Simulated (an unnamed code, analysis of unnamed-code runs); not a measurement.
# The substitutional impurity Ni_C in C (Fd-3m) at charge −1, part 2 of 2

One charge state (−1) of a substitutional impurity in C (Fd-3m), run in a cell of 64 host atoms with 1 C taken out and 1 Ni put in.

unnamed code; plane-wave PAW DFT, HSE06; relaxation and single points of a defect supercell at fixed charge in a uniform background.

So far: Starting point; Geometry, HSE06.

In doubt: a hybrid run on one k-point (step 3), which bears on gaps, levels and energies.

**3. Single point on the relaxed structure**

Level of this step: plane-wave PAW DFT, HSE06; single point of a charged defect supercell on the structure relaxed with HSE06 (unnamed code).

This run also reports how far each state near the gap is spread, and the spin density at the nuclei.

qm1_M3.point/input.yaml

```yaml
crystal:
  checkpoint: "../qm1_M3.relax_smeared.run"
  host: checkpoint
total_charge: -1
basis:
  ecutwfc: 420
  xc_grid: 2
hamiltonian:
  xc: hse06
kpoints:
  mp_grid: { grid: [1, 1, 1] }
magnetization:
  spin_polarized: true
  initial_magnetization: 3
  spin_locking: { lock_magnetization: hard }
scf:
  occupations: { method: fermi_dirac, width: 0.01 }
  max_iter: 80
output:
  forces: true
  eigenvalues: true
  charged_corrections:
    epsilon: 5.85
    static_epsilon: 5.85
    defect_position: [0.5, 0.5, 0.5]
  eigenstates: { localisation: true }
  populations: true
  efg: {}
  write_density: true
  write_potential: true
  volumetric_format: npy
checkpoint:
  read: "../qm1_M3.relax_smeared.run"
  write: "../qm1_M3.point.run"
  compress: false
  write_wavefunctions: false
  write_every: 100000
```

Started as:

```
$ dft run input.yaml --threads 4 --pin off --max-ram 11304MiB --backend cpu --events-out ev --progress --plain --runs-dir out
```

Numbers of over 12 decimals in the logs are rounded to 6 here.

The program printed:

```text
[...]
Warning: the atoms were moved onto the symmetric positions of the space group found under crystal.symmetry.tolerance 1.0e-5 (fractional; [...]
Warning: at least one further symmetry operation maps every atom of the structure, as the run holds it, onto an atom to within 1.17e-5 (fractional), and is not used: to satisfy it, and what else the atoms miss by up to 2.00e-5, twice [...]
Warning: checkpoint.read: the run can stay near the saved state's solution: 11 site(s) moved relative to the saved geometry (max |Δs| = 1.868e-6 fractional); [...]
crystal.checkpoint: the structure is that of <dir>, a `relax` run, at its step 6: its result, under hse06 at a charge of -1 e; 64 atoms read, 0 with a starting moment; crystal.structure_sha256 for this input is
[...]
Crystal: 64 atoms, lattice volume = 364.472 Å³
Basis set: ecut = 420 eV, 7123 PW (Γ), exchange–correlation on 96×96×96 points (8 copies of the dense FFT grid, shifted against one another)
Bands: 201, of which v1, the nominal top of the filled ones, is band 136 counted from 1 (135 counted from 0)
Symmetry: 2 space group operations
[...]
k-points: 1
[...]
SCF iter   7: F=-21612.417192 eV  HF=-21612.417199 eV  |F-HF|=7.06e-6  |Δ(HF+E_count)|=   2.48e-6  Δρ=9.59e-5 (↑6.83e-5 ↓9.59e-5)  dr2=2.52e-5  dr2_m=7.77e-6  M=3.000 μB ∫|m|=3.150 μB  ethr=3.64e-8  ⟨swp⟩=4.0  Hψ=778  notcnv=0
SCF 1 stopped early in 7 iterations: F = -21612.417192 eV  dr2 = 2.52e-5
[...]
Frozen-core exchange: fock
SCF iter   1: F=—  HF=-21615.549067 eV  |F-HF|=—  |Δ(HF+E_count)|=         —  Δρ=8.45e-3 (↑8.45e-3 ↓5.86e-3)  dr2=4.39e-1  dr2_m=1.55e-2  M=3.000 μB ∫|m|=3.231 μB  β_m=0.30  ethr=9.29e-8  ⟨swp⟩=11.0  Hψ=2561  notcnv=0
[...]
SCF iter   8: F=-21615.560073 eV  HF=-21615.560076 eV  |F-HF|=3.64e-6  |Δ(HF+E_count)|=   2.79e-5  Δρ=2.45e-5 (↑2.12e-5 ↓2.45e-5)  dr2=4.71e-6  dr2_m=2.68e-7  M=3.000 μB ∫|m|=3.256 μB  ethr=5.81e-8  ⟨swp⟩=3.5  Hψ=693  notcnv=0
SCF 2 stopped early in 8 iterations: F = -21615.560073 eV  dr2 = 4.71e-6
[...]
hybrid outer 1: dexx = +1.478e-1 eV, tail = 2.24e-4 eV
SCF iter   1: F=—  HF=-21615.557860 eV  |F-HF|=—  |Δ(HF+E_count)|=         —  Δρ=6.73e-5 (↑2.56e-5 ↓6.73e-5)  dr2=1.48e-5  dr2_m=6.02e-6  M=3.000 μB ∫|m|=3.256 μB  β_m=0.30  ethr=4.13e-7  ⟨swp⟩=5.0  Hψ=944  notcnv=0
[...]
SCF iter   8: F=-21615.557868 eV  HF=-21615.557868 eV  |F-HF|=1.09e-10  |Δ(HF+E_count)|=  2.55e-11  Δρ=1.51e-7 (↑1.37e-7 ↓1.51e-7)  dr2=1.57e-10  dr2_m=4.03e-11  M=3.000 μB ∫|m|=3.256 μB  ethr=7.21e-12 (applied; sched 1.00e-12)  ⟨swp⟩=2.0  Hψ=673  notcnv=0
SCF 3 converged in 8 iterations: F = -21615.557868 eV  dr2 = 1.57e-10
[...]
SCF iter   1: F=—  HF=-21615.557867 eV  |F-HF|=—  |Δ(HF+E_count)|=         —  Δρ=2.66e-6 (↑6.48e-7 ↓2.66e-6)  dr2=2.10e-8  dr2_m=8.23e-9  M=3.000 μB ∫|m|=3.256 μB  β_m=0.30  ethr=5.00e-10  ⟨swp⟩=8.5  Hψ=1042  notcnv=0
[...]
SCF iter   6: F=-21615.557867 eV  HF=-21615.557867 eV  |F-HF|=3.27e-11  |Δ(HF+E_count)|=  1.09e-10  Δρ=7.31e-8 (↑4.05e-8 ↓7.31e-8)  dr2=4.12e-11  dr2_m=1.81e-12  M=3.000 μB ∫|m|=3.256 μB  ethr=7.21e-12 (applied; sched 1.00e-12)  ⟨swp⟩=2.0  Hψ=673  notcnv=0
SCF 4 converged in 6 iterations: F = -21615.557867 eV  dr2 = 4.12e-11
[...]
Magnetization: 3.0000 μB (137.0000 up, 134.0000 down)
Absolute magnetization: 3.2608 μB (∫|ρ↑−ρ↓|, with the PAW one-centre terms)
[...]
Per-site moments (μB) at R_I (Å): [(0.00113816, 0.639976), (-0.00221124, 0.635792), (-0.00221132, 0.635794), [... 61 left out ...]
Free energy (F): -21615.557867 eV
[...]
Internal energy: -21615.557867 eV  (E = F + TS)
E sigma→0 (E₀):  -21615.557867 eV
Fermi energy:    16.184692 (↑ 16.690766, ↓ 15.052781) eV
[...]
--- Forces (eV/Å), atoms counted from 1 ---
  atom   1  C     -0.00009015    -0.00001240    -0.00009015
  atom   2  C     -0.00065796    -0.00028208    -0.00011295
  [... 13 atoms left out ...]
  atom  16  C      0.00019552     0.00018835    -0.00060888
  [... 6 atoms left out ...]
  atom  23  C      0.00072631    -0.00099591     0.00072631
  [... 10 atoms left out ...]
  atom  34  C      0.00098959     0.00004672    -0.00022807
  [... 3 atoms left out ...]
  atom  38  C     -0.00060888     0.00018835     0.00019552
  [... 5 atoms left out ...]
  atom  44  C      0.00040753    -0.00036255    -0.00097309
  [... 5 atoms left out ...]
  atom  50  C     -0.00090677     0.00054280    -0.00080282
  atom  51  C      0.00021765    -0.00095864    -0.00038591
  [... 5 atoms left out ...]
  atom  57  Ni     0.00082962    -0.00006478     0.00082962
  [... 2 atoms left out ...]
  atom  60  C      0.00023335     0.00029185     0.00071308
  atom  61  C     -0.00018876     0.00010557    -0.00018876
  [... 3 atoms left out ...]
  max |Σ_I F_I| component: 2.39e-7 eV/Å
--- PAW observables at the nuclei: V_zz in 10²¹ V/m², potentials from the cell's mean, atoms counted from 1 ---
  [... 30 lines on atoms farther from the defect left out ...]
  atom  16  C  V_zz =    -3.675342   η = 0.0000   by run symmetry: allowed
            electrostatic potential = -420.968865 V   contact ρ = 863.895361 e/Å³   contact ρ_s (e/Å³): all electrons +0.247081, valence +0.471047
  [... 12 lines on atoms farther from the defect left out ...]
  atom  23  C  V_zz =    -3.675245   η = 0.0000   by run symmetry: allowed
[...]
atom  34  C  V_zz =    -0.696535   η = 0.0033   by run symmetry: allowed
[...]
atom  38  C  V_zz =    -3.675342   η = 0.0000   by run symmetry: allowed
[...]
atom  44  C  V_zz =    -0.696600   η = 0.0031   by run symmetry: allowed
[...]
atom  50  C  V_zz =    -0.696548   η = 0.0030   by run symmetry: allowed
[...]
atom  51  C  V_zz =    -0.696562   η = 0.0032   by run symmetry: allowed
[...]
atom  57  Ni V_zz =    +0.000607   η = 0.0768   by run symmetry: allowed
[...]
atom  60  C  V_zz =    -0.696676   η = 0.0034   by run symmetry: allowed
[...]
atom  61  C  V_zz =    -3.675327   η = 0.0000   by run symmetry: allowed
[...]
--- Charged-cell corrections in eV (Makov–Payne, q = -1.000 e, ε = 5.850) ---
[...]
E_corr1          = +0.488858  (monopole, q²α_M/2εL)
[...]
--- Band table (eV) ---
[...]
--- Löwdin populations: 64 sites ---
  site symbol       q [e]    m [muB]
     0      C      3.9991     0.0018
     1      C      3.9980    -0.0040
  [... 13 atoms left out ...]
    15      C      4.2709     0.3729
  [... 6 atoms left out ...]
    22      C      4.2709     0.3729
  [... 10 atoms left out ...]
    33      C      3.9933    -0.0142
  [... 3 atoms left out ...]
    37      C      4.2709     0.3729
  [... 5 atoms left out ...]
    43      C      3.9932    -0.0142
  [... 5 atoms left out ...]
    49      C      3.9933    -0.0142
    50      C      3.9933    -0.0142
  [... 5 atoms left out ...]
    56     Ni     17.1157     1.0594
  [... 2 atoms left out ...]
    59      C      3.9933    -0.0142
    60      C      4.2710     0.3729
  [... 3 atoms left out ...]
  spilling = 0.003995 (of n_electrons = 271.000000)
```

Wall time 2 min (4 threads of Arm Neoverse V1, shared host); peak memory 1.3 GiB; 7.4 min of CPU time.

From eigenstates.tsv, first k-point; energies on the run's zero. The participation number counts the atoms that a state is spread over, of 64; bands count from 0.

```
spin  band  energy (eV)  occupation  participation  largest share on  share
down   128       11.257        1.00            5.4              Ni57   0.39
down   129       11.595        1.00            1.7              Ni57   0.75
down   130       11.595        1.00            1.7              Ni57   0.75
down   131       12.681        1.00           46.2              Ni57   0.09
down   132       12.681        1.00           46.2              Ni57   0.09
down   133       12.681        1.00           46.2              Ni57   0.09
down   134       17.424        0.00            6.1              Ni57   0.35
down   135       17.425        0.00            6.2              Ni57   0.35
down   136       17.425        0.00            6.1              Ni57   0.35
down   137       18.452        0.00           54.6                C7   0.02
down   138       18.452        0.00           54.6               C19   0.02
  up   131       12.369        1.00           53.3              Ni57   0.05
  up   132       12.369        1.00           53.3              Ni57   0.05
  up   133       12.369        1.00           53.4              Ni57   0.05
  up   134       14.945        1.00            7.5               C23   0.26
  up   135       14.945        1.00            8.0              Ni57   0.24
  up   136       14.945        1.00            8.2              Ni57   0.24
  up   137       18.433        0.00           54.8                C7   0.02
  up   138       18.433        0.00           54.8               C19   0.02
  up   139       18.643        0.00           50.4                C1   0.05
  up   140       18.643        0.00           46.4                C1   0.05
  up   141       18.643        0.00           47.1                C1   0.05
```

Under HSE06 at the zone centre alone, the highest filled state is spin up, spread over 8 of 64 atoms, and the lowest empty one, 2.48 eV above it, is spin down, spread over 6 of 64 atoms.

Valence electrons by atom (Löwdin), nearest atoms first, with the excess over far atoms of the same element, which can also hold differences between inequivalent host sites (the log counts sites from 0):

```
atom  distance from the centre (Å)  electrons  excess
Ni57                          0.01     17.116       -
 C38                          1.77      4.271   0.275
 C23                          1.77      4.271   0.275
 C61                          1.77      4.271   0.275
 C16                          1.78      4.271   0.275
 C51                          2.55      3.993  -0.003
 C50                          2.55      3.993  -0.003
 C60                          2.55      3.993  -0.003
```

The largest moments in the atoms' spheres: Ni57 1.10, C23 0.14, C16 0.14, C38 0.14, C61 0.14, C24 0.02 μB.

Isotropic hyperfine couplings from the contact spin densities (Fermi contact term with core polarisation, no dipolar part), the largest:

```
atom  isotope  distance from the centre (Å)  contact spin density (e/Å³)  A (MHz)
Ni57     61Ni                          0.01                        -2.04     40.2
 C61      13C                          1.77                        0.247     13.7
 C16      13C                          1.78                        0.247     13.7
 C38      13C                          1.77                        0.247     13.7
 C23      13C                          1.77                        0.247     13.7
 C21      13C                          3.92                        0.149      8.3
 C22      13C                          3.92                        0.149      8.3
 C24      13C                          3.91                        0.149      8.3
 C13      13C                          3.92                        0.149      8.3
 C14      13C                          3.92                        0.149      8.3
```

Spin density in the ac plane at fractional y = 0.500, through the centre, with atoms of C and Ni within 0.45 Å of it.

Ten even steps from '_' (0.0 e/Å³) to '@' (3.6 e/Å³), each cell a mean:
```
________________________________________
________________________________________
________________________________________
________________________________________
________________________________________
________________________________________
________________________________________
________________________________________
__________________..::__________________
__________________++@@::________________
__________________--++..________________
________________________________________
________________________________________
________________________________________
________________________________________
________________________________________
________________________________________
________________________________________
________________________________________
________________________________________
```
Columns run along a (7.1 Å), rows up along c (7.1 Å). Atoms in or near the plane, at fractional coordinates: C at (0.00, 0.00), C at (0.25, 0.25), C at (0.00, 0.50), C at (0.25, 0.75), C at (0.50, 0.00), C at (0.75, 0.25), Ni at (0.50, 0.50), C at (0.75, 0.75).

Valence density in the ac plane at fractional y = 0.500, through the centre, with atoms of C and Ni within 0.45 Å of it. It is the smooth field of the valence electrons, not physical close to the nuclei.

Values in e/Å³, 11 rows by 16 columns, each cell a mean:
```
 1  1  0  0  0  0  1  1  1  1  0  0  0  0  1  1
 0  0  1  1  1  1  1  0  0  0  1  1  1  1  1  0
 0  0  1  2  2  1  0  0  0  0  1  2  2  1  0  0
 0  0  1  1  1  1  0  0  0  0  1  1  1  1  0  0
 1  1  0  0  0  0  1  6  9  2  0  0  0  0  1  1
 2  1  0  0  0  0  2 19 33  6  0  0  0  0  1  2
 1  1  1  0  0  0  1  2  3  1  0  0  0  0  1  1
 0  0  1  1  1  1  0  0  0  0  1  1  1  1  0  0
 0  0  1  2  2  1  0  0  0  0  1  1  2  1  0  0
 1  1  1  1  1  1  1  1  1  1  1  1  1  1  1  1
 2  1  0  0  0  0  1  2  2  1  0  0  0  0  1  2
```
Columns run along a (7.1 Å), rows up along c (7.1 Å). Atoms in or near the plane, at fractional coordinates: C at (0.00, 0.00), C at (0.25, 0.25), C at (0.00, 0.50), C at (0.25, 0.75), C at (0.50, 0.00), C at (0.75, 0.25), Ni at (0.50, 0.50), C at (0.75, 0.75).

Electrostatic potential energy in the ac plane at fractional y = 0.500, through the centre, with atoms of C and Ni within 0.45 Å of it. With pseudopotentials it is smooth inside the atoms' cores, unlike the true potential.

Values in eV, 11 rows by 16 columns, each cell a mean:
```
-29  -2  11  13  14  12   7 -19 -29  -1  11  13  14  12   7 -19
 12  11   9  -1  -5   7  11  12  12  11  10   0  -5   6  11  12
 14  13   2 -42 -53 -10  12  15  15  14   5 -38 -54 -14  11  14
 13  12   8  -5 -10   7  13  13  13  14  11  -3 -11   4  11  13
-17   2  11  13  14  14   4 -22 -29  -7  12  14  14  12   8 -10
-52 -11  12  15  15  14  -7 -47 -55 -26   9  15  15  13   4 -39
  0   8  11  12  13  13   9  -6 -11   3  13  13  12  11  10   3
 14  13   6 -22 -30   0  13  15  15  14   9 -18 -32  -4  11  14
 14  13   4 -34 -43  -6  12  14  15  13   6 -30 -45 -10  11  14
  6  10  10   8   7  10  10   8   6  10  10   9   7  10  10   8
-46  -9  11  14  14  13   5 -34 -46  -9  11  14  14  13   5 -34
```
Columns run along a (7.1 Å; values clipped at the 3rd and 97th percentile), rows up along c (7.1 Å). Atoms in or near the plane, at fractional coordinates: C at (0.00, 0.00), C at (0.25, 0.25), C at (0.00, 0.50), C at (0.25, 0.75), C at (0.50, 0.00), C at (0.75, 0.25), Ni at (0.50, 0.50), C at (0.75, 0.75).

From the caveats of place-levels on the HSE06 run of this state at the zone centre alone, each cut to its opening words:

- charge −1 (3 μB): how wide its charge is, is not read beside other atoms or cores, and a band state would take no correction
- charge −1 (3 μB): its only k-point is the zone centre, where a defect's energies can be off by tenths of an eV or more
- charge −1 (3 μB): flagged: stability check not made

**4. Results**

```
charge                                                                 : −1
total moment                                                           : 3.00 μB, locked in the input
energy gained in the first finished relaxation of this state as set up : 8.96 eV, from the randomly displaced start
largest displacement from the ideal sites                              : 0.23 Å
neighbours of Ni57                                                     : C 1.77, C 1.77, C 1.77, C 1.77, C 2.56, C 2.56, C 2.56, C 2.56, C 2.56, C 2.56, C 2.56, C 2.56, C 2.56, C 2.56 Å
move of Ni57 off its site                                              : 0.00 Å
highest filled state at the first k-point                              : spin up, spread over 8 of 64 atoms
lowest empty state at the first k-point                                : 2.48 eV above it, spin down, spread over 6 of 64 atoms
largest moment in an atom's sphere                                     : 1.10 μB on Ni57
largest contact hyperfine coupling                                     : 40 MHz (61Ni, Ni57)
```

What this shows: At charge −1 the cell relaxes by 8.96 eV from its start (a figure that depends in part on that start) in its first finished relaxation; after the last one (HSE06) atoms stand up to 0.23 Å from the ideal sites; at the first k-point the highest filled state is spread over 8 of 64 atoms and the lowest empty one lies 2.48 eV above it. place-levels (HSE06) holds charge −1 at 3 μB. The energy fell by 8.959 eV from the randomly displaced start; against the sites as typed, C23 ends farthest off, by 0.23 Å, once the mean shift is taken out. Limits: sampling at the zone centre alone can move energies of charged and open-shell states by tenths of an eV or more in cells of this size; the images are only 7.1 Å apart.

[Logs are printed without paths, hosts, clocks, repeated set-up lines and the standing remarks that a program may print on its own settings, such as how far it seeks lower states.]

[Hosts, paths, dates, database ids (printed as entryN), source tags and the programs' standing remarks are cut or masked in the printed files.]

[A defect's name tells the site on which it was built; relaxed atoms can leave that site.]

[For some hosts the program warned that the k-mesh of the response run may be too coarse for force constants and the static dielectric constant; such warnings are not shown here.]
